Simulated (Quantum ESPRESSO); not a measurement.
**Energy-loss spectra of MgI2 at finite momentum**

What would EELS show for MgI2 at finite q? The cell comes from an older database entry, whose edges can differ from later determinations, mostly by under a per cent.

Method: DFT, PBE, plane waves with norm-conserving potentials (PseudoDojo), scalar-relativistic, Liouville-Lanczos linear response at finite momentum transfer, in Quantum ESPRESSO 7.5.

Most raw output is cut from this account.

The database entry behind the starting cell has ideal inner coordinates that were not refined, so it need not match the best structure at ambient conditions.

## (1) The structure

It takes space group P-3m1 (No. 164, trigonal). The conventional cell has a = 4.140 Å, b = 4.140 Å, c = 6.880 Å, α = 90.00°, β = 90.00°, γ = 120.00°. I has 3 Mg at 2.94 Å nearest. Nearest to Mg lie 6 I at 2.94 Å. Farther neighbours and most contacts between anions are not listed.

Coordinates:

```cif
data_structure
_symmetry_space_group_name_H-M 'P 1'
_symmetry_Int_Tables_number 1
_cell_length_a 4.1400
_cell_length_b 4.1400
_cell_length_c 6.8800
_cell_angle_alpha 90.000
_cell_angle_beta 90.000
_cell_angle_gamma 120.000
_cell_volume 102.12
loop_
_atom_site_label
_atom_site_type_symbol
_atom_site_fract_x
_atom_site_fract_y
_atom_site_fract_z
_atom_site_occupancy
I1 I 0.66667 0.33333 0.75000 1
I2 I 0.33333 0.66667 0.25000 1
Mg3 Mg 0.00000 0.00000 0.00000 1
```

## (2) Ground state

First the ground state: is it a metal or has it a gap?

This step: DFT, PBE, plane waves with norm-conserving potentials (PseudoDojo), scalar-relativistic, ground state (Quantum ESPRESSO 7.5).

Input file scf.in:

```
&control
  calculation = 'scf'
  prefix = 'x'
  outdir = './tmp'
  pseudo_dir = './'
  verbosity = 'high'
/
&system
  ibrav = 0
  nat = 3
  ntyp = 2
  ecutwfc = 90
  occupations = 'smearing'
  smearing = 'fd'
  degauss = 0.003675
  nbnd = 16
/
&electrons
  conv_thr = 1e-09
  electron_maxstep = 100
/
ATOMIC_SPECIES
  I 1.0 I.upf
  Mg 1.0 Mg.upf
CELL_PARAMETERS angstrom
  4.140000000019 0.000000000000 0.000000000000
  -2.070000000009 3.585345171684 0.000000000000
  0.000000000000 0.000000000000 6.880000000000
ATOMIC_POSITIONS crystal
  I 0.666666666667 0.333333333333 0.750000000000
  I 0.333333333333 0.666666666667 0.250000000000
  Mg 0.000000000000 0.000000000000 0.000000000000
K_POINTS automatic
  6 6 4 0 0 0
```

Started as:

```bash
$ mpirun -n 4 pw.x -nk 4 -in scf.in
```

Run time: 12 s. Hardware: 4 MPI ranks of Arm Neoverse V2, shared host; peak memory 0.13 GiB.

Numbers from this step:

| Property | Result |
| --- | --- |
| total energy | -170.8 Ry |
| gap on the k-mesh | 3.489 eV |
| direct gap on the mesh | 3.631 eV |

There is a gap, 3.49 eV on this mesh (points off the mesh can give less).

## (3) Ground state with the final occupations

With the gap or the metal settled, the ground state is repeated with the fitting occupations, and the later steps take its density.

scf.in: that of step 2 with these lines changed.

```diff
@@ -12,6 +12,3 @@
   ecutwfc = 90
-  occupations = 'smearing'
-  smearing = 'fd'
-  degauss = 0.003675
-  nbnd = 16
+  occupations = 'fixed'
 /
```

Started as:

```bash
$ mpirun -n 4 pw.x -nk 4 -in scf.in
```

The job ended after 11 s (4 MPI ranks; peak memory 0.12 GiB; 42 s of CPU time).

## (4) Loss function, TDDFT

At finite momentum transfer the loss function −Im 1/ε shows plasmons and single-particle transitions.

This step: DFT, PBE, plane waves with norm-conserving potentials (PseudoDojo), scalar-relativistic, Liouville-Lanczos linear response at finite momentum transfer (Quantum ESPRESSO 7.5).

Input file eels.in:

```
&lr_input
  prefix = 'x'
  outdir = './tmp'
  restart = .false.
/
&lr_control
  calculator = 'lanczos'
  itermax = 300
  q1 = 0.19767
  q2 = 0.0
  q3 = 0.0
  approximation = 'TDDFT'
  pseudo_hermitian = .true.
/
```

Input file spectrum.in:

```
&lr_input
  prefix = 'x'
  outdir = './tmp'
  eels = .true.
  itermax0 = 300
  itermax = 20000
  extrapolation = 'osc'
  epsil = 0.02205
  units = 1
  start = 0.0
  end = 40
  increment = 0.08
/
```

Started as:

```bash
$ mpirun -n 4 turbo_eels.x -nk 4 -in eels.in
$ turbo_spectrum.x -in spectrum.in
```

The job ended after 7.7 min (4 MPI ranks; peak memory 0.52 GiB; 31 min of CPU time).

This step gave:

| Quantity | Value |
| --- | --- |
| f-sum rule violated by | 30.52 % |
| centre of weight of the strongest loss peak in the window | 16.88 eV |

|q| = 0.30 Å⁻¹. The momentum lies along (1.00, 0.00, 0.00); sum at mesh points, not converged in k. Table of loss function −Im 1/ε(q,E), q = 0.30 Å⁻¹ by energy loss; read off at these points:

| energy loss (eV) | loss function −Im 1/ε(q,E), q = 0.30 Å⁻¹ |
| --- | --- |
| 0.0 | 0 |
| 1.0 | 0.00199 |
| 2.0 | 0.00415 |
| 3.0 | 0.00669 |
| 4.0 | 0.01000 |
| 5.0 | 0.0149 |
| 6.0 | 0.0242 |
| 7.0 | 0.0633 |
| 8.0 | 0.199 |
| 9.0 | 0.293 |
| 10.0 | 0.384 |
| 11.0 | 0.493 |
| 12.0 | 0.639 |
| 13.0 | 0.847 |
| 14.0 | 1.14 |
| 15.0 | 1.51 |
| 16.0 | 1.85 |
| 16.8 | 1.96 |
| 17.0 | 1.95 |
| 18.0 | 1.74 |
| 19.0 | 1.40 |
| 20.0 | 1.09 |
| 21.0 | 0.866 |
| 22.0 | 0.704 |
| 23.0 | 0.587 |
| 24.0 | 0.499 |
| 25.0 | 0.426 |
| 26.0 | 0.364 |
| 27.0 | 0.309 |
| 28.0 | 0.261 |
| 29.0 | 0.221 |
| 30.0 | 0.189 |
| 31.0 | 0.163 |
| 32.0 | 0.142 |
| 33.0 | 0.125 |
| 34.0 | 0.110 |
| 35.0 | 0.0976 |
| 36.0 | 0.0863 |
| 37.0 | 0.0759 |
| 38.0 | 0.0662 |
| 39.0 | 0.0573 |
| 40.0 | 0.0493 |

The loss function −Im 1/ε(q,E), q = 0.30 Å⁻¹ has its highest peak at 16.8 eV.

## (5) Loss function, RPA

eels.in: that of step 4 with these lines changed.

```diff
@@ -11,3 +11,3 @@
   q3 = 0.0
-  approximation = 'TDDFT'
+  approximation = 'RPA_with_CLFE'
   pseudo_hermitian = .true.
```

spectrum.in is that of step 4.

The job ended after 7.9 min (4 MPI ranks; peak memory 0.5 GiB; 31 min of CPU time).

Read-outs, printed or worked out from the files:

| Property | Result |
| --- | --- |
| f-sum rule violated by | 30.82 % |
| centre of weight of the strongest loss peak in the window | 16.78 eV |

|q| = 0.30 Å⁻¹. The momentum lies along (1.00, 0.00, 0.00); sum at mesh points, not converged in k. Table of loss function −Im 1/ε(q,E), q = 0.30 Å⁻¹ by energy loss; read off at these points:

energy loss (eV), loss function −Im 1/ε(q,E), q = 0.30 Å⁻¹ and a bar from the least value:
```
      0.0       0.00 
      1.0       0.00 
      2.0       0.00 
      3.0       0.01 
      4.0       0.01 
      5.0       0.01 
      6.0       0.02 
      7.0       0.07 #
      8.0       0.20 ###
      9.0       0.29 #####
     10.0       0.38 #######
     11.0       0.49 ########
     12.0       0.63 ###########
     13.0       0.83 ##############
     14.0       1.10 ###################
     15.0       1.42 #########################
     16.0       1.68 #############################
     16.6       1.74 ##############################
     17.0       1.72 ##############################
     18.0       1.53 ##########################
     19.0       1.25 ######################
     20.0       1.01 #################
     21.0       0.83 ##############
     22.0       0.70 ############
     23.0       0.60 ##########
     24.0       0.53 #########
     25.0       0.47 ########
     26.0       0.42 #######
     27.0       0.36 ######
     28.0       0.31 #####
     29.0       0.27 #####
     30.0       0.23 ####
     31.0       0.20 ###
     32.0       0.17 ###
     33.0       0.15 ###
     34.0       0.14 ##
     35.0       0.12 ##
     36.0       0.11 ##
     37.0       0.09 ##
     38.0       0.08 #
     39.0       0.07 #
     40.0       0.06 #
```

The centre of weight of the strongest loss peak goes from 16.9 to 16.8 eV, at about the same cost.

## (6) Outcome

```json
{
  "centre of weight of the strongest loss peak in the window (loss function, TDDFT, q = 0.30 per Å)": "16.9 eV",
  "centre of weight of the strongest loss peak in the window (loss function, RPA, q = 0.30 per Å)": "16.8 eV"
}
```

**Reading.** The centre of weight of the loss peak changes by under 1 % in “loss function, RPA”. At q = 0.30 Å⁻¹ the loss function has distinct maxima near 16.8 eV. Heights and fine structure depend on the k-mesh and the broadening typed, and on the length of the Lanczos chain. Spin-orbit coupling is left out although heavy atoms are present. The window ends at 40 eV, and stronger loss can lie above it. Excitons are missing, and the PBE gap shifts the onset of loss.

[Machine, clock, banner and «Message from routine» lines are left out of the logs.]

[Logs are printed without paths, hosts, clocks, repeated set-up lines and the standing remarks that a program may print on its own settings, such as how far it seeks lower states.]

[Hosts, paths, dates, database ids (printed as entryN), source tags and the programs' standing remarks are cut or masked in the printed files.]
